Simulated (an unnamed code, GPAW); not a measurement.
## Accuracy in the optics of ZnCl2 (model structure)

Aim: to see which settings the spectrum of ZnCl2 (model structure) depends on. The structure is a model built here, which may or may not match a known phase. The cell is first relaxed with the unnamed code.

Calculated with GPAW 26.7.0; DFT, RPBE, plane-wave PAW (GPAW data sets), scalar-relativistic, RPA, optical limit.

Report form: the programs' logs are mostly left out.

## 1. The structure

The cell holds 3 atoms: 1 Zn and 2 Cl. Cell: a = 3.845 Å, b = 3.845 Å, c = 29.223 Å, α = 90.0°, β = 90.0°, γ = 90.0°. All Cd replaced by Zn in a single layer of CdCl2. Vacuum lies along c. The height across the vacuum is the one that the program set for its solve, not the one typed.

## 2. Relaxation

The structure was built or cut out here, so it is relaxed before any spectrum is computed.

This step: DFT, RPBE, plane-wave PAW, default files, scalar-relativistic, relaxation (unnamed code).

Contents of input.yaml:

```yaml
crystal:
  lattice:
    - [3.84510414, 0.0, 0.0]
    - [0.0, 3.84510414, 0.0]
    - [0.0, 0.0, 18.87485745]
  atoms:
    - { symbol: Zn, position: [0.0, 0.0, 0.5] }
    - { symbol: Cl, position: [0.5, 0.0, 0.42817726] }
    - { symbol: Cl, position: [0.0, 0.5, 0.57182274] }
  periodic: [true, true, false]
kpoints:
  mp_grid: { grid: [6, 6, 1] }
scf:
  occupations: { method: fermi_dirac, width: 0.05 }
hamiltonian:
  xc: rpbe
output:
  forces: true
  stress: true
relax:
  f_tol: 0.02
  max_steps: 50
  cell: {}
```

Started as:

```sh
$ dft run input.yaml --threads 1 --pin off --max-ram 4096MiB --backend cpu --events-out ev --progress --plain --runs-dir out
```

Wall time 23 s (1 thread of Arm Neoverse V1, shared host); peak memory 0.47 GiB.

With the open boundary the program solves in a cell lengthened to 29.2 Å along the normal; volumes below are of that cell.

Step by step:

| step | energy less that of the first step (eV) | largest force component (eV/Å) | volume (Å³) |
| --- | --- | --- | --- |
| 1 | 0.0000 | 0.1047 | 432.05 |
| 2 | -0.0024 | 0.0388 | 430.32 |
| 3 | -0.0035 | 0.0142 | 427.44 |
| 4* | -0.0032 | 0.0142 | 427.44 |

Relaxation steps marked * repeat the geometry before them on a plane-wave basis chosen anew for their cell, so energy and pressure can jump there.

Forces are held to the 8 operations that the run works with; a distortion that breaks them can't arise in this run.

| cell as run | before | after | change |
| --- | --- | --- | --- |
| a (Å) | 3.845 | 3.825 | -0.5 % |
| b (Å) | 3.845 | 3.825 | -0.5 % |

The atoms that moved most (Å, along periodic axes as changes of fractional coordinates times the final cell, across vacuum about the mean position):

| atom | dx | dy | dz | length |
| --- | --- | --- | --- | --- |
| Cl3 | 0.000 | 0.000 | -0.011 | 0.011 |
| Cl2 | 0.000 | 0.000 | 0.011 | 0.011 |

Final coordinates:

```xyz
3
Lattice="3.8245 0.0000 0.0000 0.0000 3.8245 0.0000 0.0000 0.0000 29.2226" Properties=species:S:1:pos:R:3
Zn    0.0000    0.0000    9.4374
Cl    1.9123    0.0000    8.0926
Cl    0.0000    1.9123   10.7823
```

The relaxation ends with a largest force component of 0.014 eV/Å.

## 3. Ground state

The self-consistent density comes first; it also tells whether there is a gap, which decides the occupations and the need for a Drude term.

This step: DFT, RPBE, plane-wave PAW (GPAW data sets), scalar-relativistic, ground state (GPAW 26.7.0).

The cell differs from the one that the last finished run ended in (c 29.223 → 18.875 Å).

Contents of gs.py:

```python
from ase import Atoms
from ase.dft.bandgap import bandgap
from gpaw import GPAW, PW, FermiDirac

atoms = Atoms(['Zn', 'Cl', 'Cl'],
              cell=[[3.824533553100, 0.000000000000, 0.000000000000],
                    [0.000000000000, 3.824533553100, 0.000000000000],
                    [0.000000000000, 0.000000000000, 18.874857450000]],
              scaled_positions=[[0.000000000000, 0.000000000000, 0.500000000000],
                                [0.500000000000, 0.000000000000, 0.428750068900],
                                [0.000000000000, 0.500000000000, 0.571249931100]],
              pbc=[True, True, False])
atoms.calc = GPAW(mode=PW(500), xc='RPBE', kpts={'size': (6, 6, 1), 'gamma': True},
                  occupations=FermiDirac(0.05), maxiter=150, txt='gs.txt')
print('energy (eV)', atoms.get_potential_energy())
print('Fermi level (eV)', atoms.calc.get_fermi_level())
print('valence electrons', atoms.calc.get_number_of_electrons())
print('gap (eV)', bandgap(atoms.calc, output=None)[0])
print('direct gap (eV)', bandgap(atoms.calc, direct=True, output=None)[0])
atoms.calc.write('gs.gpw')
```

Started as:

```sh
$ OMP_NUM_THREADS=1 python gs.py
```

This step gave:

| Item | Value |
| --- | --- |
| energy | -7.565 eV |
| Fermi energy | -3.263 eV |
| gap on the k-mesh | 4.195 eV |
| direct gap on the mesh | 4.195 eV |
| electrons | 26 |

There is a gap, 4.20 eV on this mesh (points off the mesh can give less), so no carriers' term is needed.

## 4. Bands for the response

The response needs many more empty bands than the density does.

This step: DFT, RPBE, plane-wave PAW (GPAW data sets), scalar-relativistic, bands at fixed density (GPAW 26.7.0).

Contents of nscf.py:

```python
from ase.dft.bandgap import bandgap
from gpaw import GPAW, FermiDirac

calc = GPAW('gs.gpw').fixed_density(kpts={'size': (18, 18, 1), 'gamma': True}, nbands=62, convergence={'bands': 56},
                                    occupations=FermiDirac(0.001), txt='nscf.txt')
print('gap (eV)', bandgap(calc, output=None)[0])
print('direct gap (eV)', bandgap(calc, direct=True, output=None)[0])
print('top band over the Fermi level (eV)', min(calc.get_eigenvalues(kpt=k)[55] for k in range(len(calc.get_ibz_k_points()))) - calc.get_fermi_level())
calc.write('full.gpw', mode='all')
```

Started as:

```sh
$ OMP_NUM_THREADS=1 python nscf.py
```

## 5. Dielectric function, RPA

Local fields let the induced charge screen the field inside the cell, which as a rule lowers ε, most along directions where the density is uneven.

This step: DFT, RPBE, plane-wave PAW (GPAW data sets), scalar-relativistic, RPA, optical limit (GPAW 26.7.0).

Contents of df.py:

```python
from gpaw.response.df import DielectricFunction

df = DielectricFunction('full.gpw', frequencies={'type': 'nonlinear', 'domega0': 0.03, 'omega2': 8},
                        ecut=30,
                        eta=0.05,
                        nbands=56,
                        truncation='2D',
                        txt='df.txt')
for direction in ['x', 'z']:
    df.get_polarizability(xc='RPA', direction=direction, filename=f'df_{direction}.csv')
```

Started as:

```sh
$ OMP_NUM_THREADS=1 python df.py
```

Read-outs, printed or worked out from the files:

- static polarisability along x: 0.7922 Å

The absorbance of the free sheet, E ∥ x has structure finer than the step of the table below, so its rows give means over 0.5 eV, whole bins alone (the curve runs from 0 to 17.9 eV). Peaks (eV: height): 6.12: 7.99, 6.49: 5.85, 8.64: 8.12, 9.82: 6.80, 10.52: 7.61, 11.48: 8.54, 13.00: 6.05.

Sum at mesh points, not converged in k; values under the direct gap are tails of Lorentzian lines. Table of absorbance of the free sheet, E ∥ x by photon energy; means over each step:

| photon energy (eV) | absorbance of the free sheet, E ∥ x (%) |
| --- | --- |
| 0.5 | 2.3e-4 |
| 1.0 | 9.0e-4 |
| 1.5 | 0.00215 |
| 2.0 | 0.00425 |
| 2.5 | 0.00780 |
| 3.0 | 0.0144 |
| 3.5 | 0.0304 |
| 4.0 | 0.233 |
| 4.5 | 1.29 |
| 5.0 | 1.51 |
| 5.5 | 2.15 |
| 6.0 | 5.57 |
| 6.5 | 3.52 |
| 7.0 | 2.72 |
| 7.5 | 4.00 |
| 8.0 | 4.56 |
| 8.5 | 6.65 |
| 9.0 | 4.58 |
| 9.5 | 5.72 |
| 10.0 | 6.11 |
| 10.5 | 6.79 |
| 11.0 | 6.77 |
| 11.5 | 7.70 |
| 12.0 | 5.20 |
| 12.5 | 5.02 |
| 13.0 | 5.45 |
| 13.5 | 5.83 |
| 14.0 | 5.04 |
| 14.5 | 4.63 |
| 15.0 | 3.70 |
| 15.5 | 3.25 |
| 16.0 | 3.02 |
| 16.5 | 3.22 |
| 17.0 | 2.92 |
| 17.5 | 3.25 |

## 6. Local-field cutoff, 20 eV

The size of the dielectric matrix is changed.

Contents of df.py:

```python
from gpaw.response.df import DielectricFunction

df = DielectricFunction('full.gpw', frequencies={'type': 'nonlinear', 'domega0': 0.03, 'omega2': 8},
                        ecut=20,
                        eta=0.05,
                        nbands=56,
                        truncation='2D',
                        txt='df.txt')
for direction in ['z']:
    df.get_polarizability(xc='RPA', direction=direction, filename=f'df_{direction}.csv')
```

Started as:

```sh
$ OMP_NUM_THREADS=1 python df.py
```

The local-field cutoff is low, so local fields may not be converged.

The Im polarisability per area has structure finer than the step of the table below, so its rows give means over 0.5 eV, whole bins alone (the curve runs from 0 to 17.9 eV). Peaks (eV: height): base run 12.10: 0.241, 13.77: 0.405, 14.49: 0.390, 16.23: 0.432, 17.72: 0.444; local-field cutoff, 20 eV 12.10: 0.244, 13.77: 0.427.

The runs together. Table of Im polarisability per area by photon energy; means over each step:

| photon energy (eV) | base run (Å) | local-field cutoff, 20 eV (Å) |
| --- | --- | --- |
| 0.5 | 6.6e-5 | 6.6e-5 |
| 1.0 | 1.4e-4 | 1.3e-4 |
| 1.5 | 2.1e-4 | 2.1e-4 |
| 2.0 | 3.0e-4 | 2.9e-4 |
| 2.5 | 4.0e-4 | 3.9e-4 |
| 3.0 | 5.4e-4 | 5.2e-4 |
| 3.5 | 7.5e-4 | 7.3e-4 |
| 4.0 | 0.00124 | 0.00118 |
| 4.5 | 0.00885 | 0.00822 |
| 5.0 | 0.0271 | 0.0251 |
| 5.5 | 0.0327 | 0.0305 |
| 6.0 | 0.0514 | 0.0487 |
| 6.5 | 0.0601 | 0.0547 |
| 7.0 | 0.0558 | 0.0505 |
| 7.5 | 0.0428 | 0.0391 |
| 8.0 | 0.0493 | 0.0465 |
| 8.5 | 0.0699 | 0.0659 |
| 9.0 | 0.107 | 0.0995 |
| 9.5 | 0.0888 | 0.0810 |
| 10.0 | 0.116 | 0.103 |
| 10.5 | 0.111 | 0.100 |
| 11.0 | 0.118 | 0.109 |
| 11.5 | 0.134 | 0.125 |
| 12.0 | 0.199 | 0.198 |
| 12.5 | 0.161 | 0.157 |
| 13.0 | 0.218 | 0.211 |
| 13.5 | 0.315 | 0.329 |
| 14.0 | 0.358 | 0.370 |
| 14.5 | 0.354 | 0.357 |
| 15.0 | 0.297 | 0.291 |
| 15.5 | 0.298 | 0.294 |
| 16.0 | 0.381 | 0.375 |
| 16.5 | 0.412 | 0.401 |
| 17.0 | 0.411 | 0.419 |
| 17.5 | 0.403 | 0.436 |

## 7. Tetrahedron sum

Tetrahedron integration interpolates energies linearly between mesh points.

Contents of df.py:

```python
from gpaw.response.df import DielectricFunction

df = DielectricFunction('full.gpw', frequencies={'type': 'nonlinear', 'domega0': 0.03, 'omega2': 8},
                        ecut=30,
                        eta=0.05,
                        nbands=56,
                        truncation='2D',
                        integrationmode='tetrahedron integration',
                        txt='df.txt')
for direction in ['x']:
    df.get_polarizability(xc='RPA', direction=direction, filename=f'df_{direction}.csv')
```

Started as:

```sh
$ OMP_NUM_THREADS=1 python df.py
```

Numbers from this step:

| Quantity | Value |
| --- | --- |
| static polarisability along x | 0.7910 Å |

The tetrahedron sum gives smoother curves; where it departs from the point sum, at least one of the two isn't converged on this mesh.

The absorbance of the free sheet has structure finer than the step of the table below, so its rows give means over 0.5 eV, whole bins alone (the curve runs from 0 to 17.9 eV). Peaks (eV: height): base run 6.12: 7.99, 6.49: 5.85, 8.64: 8.12, 9.82: 6.80, 10.52: 7.61, 11.48: 8.54, 13.00: 6.05; tetrahedron sum 6.02: 7.50, 7.73: 4.93, 8.58: 7.67, 9.75: 6.97, 10.52: 7.86, 11.40: 8.25, 13.34: 6.18.

The runs together. The absorbance of the free sheet by photon energy; means over each step:

| photon energy (eV) | base run (%) | tetrahedron sum (%) |
| --- | --- | --- |
| 0.5 | 2.3e-4 | 2.3e-4 |
| 1.0 | 9.0e-4 | 8.9e-4 |
| 1.5 | 0.00215 | 0.00212 |
| 2.0 | 0.00425 | 0.00419 |
| 2.5 | 0.00780 | 0.00768 |
| 3.0 | 0.0144 | 0.0141 |
| 3.5 | 0.0304 | 0.0293 |
| 4.0 | 0.233 | 0.188 |
| 4.5 | 1.29 | 1.28 |
| 5.0 | 1.51 | 1.53 |
| 5.5 | 2.15 | 2.12 |
| 6.0 | 5.57 | 5.36 |
| 6.5 | 3.52 | 3.73 |
| 7.0 | 2.72 | 2.77 |
| 7.5 | 4.00 | 3.94 |
| 8.0 | 4.56 | 4.41 |
| 8.5 | 6.65 | 6.72 |
| 9.0 | 4.58 | 4.50 |
| 9.5 | 5.72 | 5.73 |
| 10.0 | 6.11 | 5.97 |
| 10.5 | 6.79 | 7.02 |
| 11.0 | 6.77 | 6.67 |
| 11.5 | 7.70 | 7.83 |
| 12.0 | 5.20 | 5.35 |
| 12.5 | 5.02 | 5.06 |
| 13.0 | 5.45 | 5.49 |
| 13.5 | 5.83 | 6.02 |
| 14.0 | 5.04 | 5.09 |
| 14.5 | 4.63 | 4.65 |
| 15.0 | 3.70 | 3.79 |
| 15.5 | 3.25 | 3.21 |
| 16.0 | 3.02 | 3.12 |
| 16.5 | 3.22 | 3.09 |
| 17.0 | 2.92 | 2.95 |
| 17.5 | 3.25 | 3.28 |

The static polarisability hardly moves (0.7922 to 0.7910 Å).

## 8. Broadening, 0.5 eV

The broadening is typed; it stands in for lifetimes and for the finite mesh, and it sets peak heights.

df.py: that of step 7 with these lines changed.

```diff
@@ -4,6 +4,5 @@
                         ecut=30,
-                        eta=0.05,
+                        eta=0.5,
                         nbands=56,
                         truncation='2D',
-                        integrationmode='tetrahedron integration',
                         txt='df.txt')
```

Started as:

```sh
$ OMP_NUM_THREADS=1 python df.py
```

Numbers from this step:

- static polarisability along x: 0.7890 Å
- strongest absorbance peak: 11.31 eV
- peak absorbance: 6.365 %

The absorbance of the free sheet has structure finer than the step of the table below, so its rows give means over 0.5 eV, whole bins alone (the curve runs from 0 to 17.9 eV). Peaks (eV: height): base run 6.12: 7.99, 6.49: 5.85, 8.64: 8.12, 9.82: 6.80, 10.52: 7.61, 11.48: 8.54, 13.00: 6.05; broadening, 0.5 eV 11.33: 6.36.

The runs together. Absorbance of the free sheet against photon energy; means over each step:

| photon energy (eV) | base run (%) | broadening, 0.5 eV (%) |
| --- | --- | --- |
| 0.5 | 2.3e-4 | 0.00226 |
| 1.0 | 9.0e-4 | 0.00885 |
| 1.5 | 0.00215 | 0.0211 |
| 2.0 | 0.00425 | 0.0415 |
| 2.5 | 0.00780 | 0.0755 |
| 3.0 | 0.0144 | 0.136 |
| 3.5 | 0.0304 | 0.260 |
| 4.0 | 0.233 | 0.562 |
| 4.5 | 1.29 | 1.08 |
| 5.0 | 1.51 | 1.61 |
| 5.5 | 2.15 | 2.39 |
| 6.0 | 5.57 | 3.40 |
| 6.5 | 3.52 | 3.46 |
| 7.0 | 2.72 | 3.33 |
| 7.5 | 4.00 | 3.79 |
| 8.0 | 4.56 | 4.44 |
| 8.5 | 6.65 | 5.05 |
| 9.0 | 4.58 | 5.08 |
| 9.5 | 5.72 | 5.34 |
| 10.0 | 6.11 | 5.73 |
| 10.5 | 6.79 | 6.06 |
| 11.0 | 6.77 | 6.28 |
| 11.5 | 7.70 | 6.25 |
| 12.0 | 5.20 | 5.64 |
| 12.5 | 5.02 | 5.26 |
| 13.0 | 5.45 | 5.26 |
| 13.5 | 5.83 | 5.24 |
| 14.0 | 5.04 | 4.90 |
| 14.5 | 4.63 | 4.46 |
| 15.0 | 3.70 | 3.99 |
| 15.5 | 3.25 | 3.59 |
| 16.0 | 3.02 | 3.39 |
| 16.5 | 3.22 | 3.31 |
| 17.0 | 2.92 | 3.25 |
| 17.5 | 3.25 | 3.30 |

The static polarisability goes from 0.792 to 0.789 Å.

## 9. Coarser mesh, 8×8×1

A change of the response mesh tests the sum over the zone.

This step: DFT, RPBE, plane-wave PAW (GPAW data sets), scalar-relativistic, bands at fixed density (GPAW 26.7.0).

nscf.py: that of step 4 with these lines changed.

```diff
@@ -3,3 +3,3 @@
 
-calc = GPAW('gs.gpw').fixed_density(kpts={'size': (18, 18, 1), 'gamma': True}, nbands=62, convergence={'bands': 56},
+calc = GPAW('gs.gpw').fixed_density(kpts={'size': (8, 8, 1), 'gamma': True}, nbands=62, convergence={'bands': 56},
                                     occupations=FermiDirac(0.001), txt='nscf.txt')
```

Started as:

```sh
$ OMP_NUM_THREADS=1 python nscf.py
```

## 10. Dielectric function on the coarser mesh, 8×8×1

The spectrum is a sum over the zone, so the mesh is the first thing to converge.

This step: DFT, RPBE, plane-wave PAW (GPAW data sets), scalar-relativistic, RPA, optical limit (GPAW 26.7.0).

df.py: that of step 8 with these lines changed.

```diff
@@ -4,3 +4,3 @@
                         ecut=30,
-                        eta=0.5,
+                        eta=0.05,
                         nbands=56,
```

Started as:

```sh
$ OMP_NUM_THREADS=1 python df.py
```

Read-outs, printed or worked out from the files:

```
static polarisability along x : 0.7924 Å
```

The sum runs over mesh points 0.21 Å⁻¹ apart with no interpolation, so peaks are partly noise of the mesh and static values carry its error.

The absorbance of the free sheet has structure finer than the step of the table below, so its rows give means over 0.5 eV, whole bins alone (the curve runs from 0 to 17.9 eV). Peaks (eV: height): base run 6.12: 7.99, 6.49: 5.85, 8.64: 8.12, 9.82: 6.80, 10.52: 7.61, 11.48: 8.54, 13.00: 6.05; dielectric function on the coarser mesh, 8×8×1 5.97: 9.15, 6.60: 8.21, 8.77: 8.25, 9.89: 7.70, 10.59: 9.24, 11.63: 9.22, 13.34: 6.93.

The runs together. Table of absorbance of the free sheet by photon energy; means over each step:

| photon energy (eV) | base run (%) | dielectric function on the coarser mesh, 8×8×1 (%) |
| --- | --- | --- |
| 0.5 | 2.3e-4 | 2.3e-4 |
| 1.0 | 9.0e-4 | 9.0e-4 |
| 1.5 | 0.00215 | 0.00215 |
| 2.0 | 0.00425 | 0.00426 |
| 2.5 | 0.00780 | 0.00784 |
| 3.0 | 0.0144 | 0.0145 |
| 3.5 | 0.0304 | 0.0312 |
| 4.0 | 0.233 | 0.324 |
| 4.5 | 1.29 | 1.10 |
| 5.0 | 1.51 | 1.57 |
| 5.5 | 2.15 | 2.30 |
| 6.0 | 5.57 | 4.96 |
| 6.5 | 3.52 | 4.57 |
| 7.0 | 2.72 | 2.15 |
| 7.5 | 4.00 | 3.88 |
| 8.0 | 4.56 | 4.63 |
| 8.5 | 6.65 | 6.69 |
| 9.0 | 4.58 | 4.44 |
| 9.5 | 5.72 | 5.68 |
| 10.0 | 6.11 | 6.10 |
| 10.5 | 6.79 | 7.14 |
| 11.0 | 6.77 | 6.61 |
| 11.5 | 7.70 | 7.57 |
| 12.0 | 5.20 | 5.24 |
| 12.5 | 5.02 | 5.02 |
| 13.0 | 5.45 | 5.29 |
| 13.5 | 5.83 | 5.92 |
| 14.0 | 5.04 | 5.14 |
| 14.5 | 4.63 | 4.54 |
| 15.0 | 3.70 | 3.78 |
| 15.5 | 3.25 | 3.16 |
| 16.0 | 3.02 | 2.96 |
| 16.5 | 3.22 | 3.28 |
| 17.0 | 2.92 | 2.97 |
| 17.5 | 3.25 | 3.33 |

The static polarisability stays at 0.792 Å.

## 11. The ladder

Missteps, static runs and runs along another axis are left out of this table.

The runs compared:

| no. | run | static polarisability along x (Å) |
| --- | --- | --- |
| 1 | dielectric function, RPA | 0.7922 |
| 2 | tetrahedron sum | 0.7910 |
| 3 | broadening, 0.5 eV | 0.7890 |
| 4 | dielectric function on the coarser mesh, 8×8×1 | 0.7924 |

## 12. Outcome

| Quantity | Value |
| --- | --- |
| static polarisability along x | 0.792 Å |

What this shows: The static polarisability changes by under 1 % in “broadening, 0.5 eV”, “tetrahedron sum” and “dielectric function on the coarser mesh, 8×8×1”. On the mesh the gap is 4.19 eV and the least direct gap 4.20 eV. Excitons and phonon-assisted transitions are missing; RPBE gaps are as a rule too small, which pulls the onset down and the polarisability up. The curves end at 18 eV, about where the summed bands run out. GPAW gives the polarisability directly, with the Coulomb interaction cut off across the sheet. In this version of GPAW the matrix elements of the optical limit are incomplete, which can lower ε − 1 by up to a tenth where first-row anions or d states rule, and shift it by more in d metals. In the base run the sum runs over mesh points 0.09 Å⁻¹ apart with no interpolation, so peaks are partly noise of the mesh and static values carry its error.

[Machine, clock and banner lines and Python warnings are left out of the logs.]

[Logs are printed without paths, hosts, clocks, repeated set-up lines and the standing remarks that a program may print on its own settings, such as how far it seeks lower states.]

[Hosts, paths, dates, database ids (printed as entryN), source tags and the programs' standing remarks are cut or masked in the printed files.]
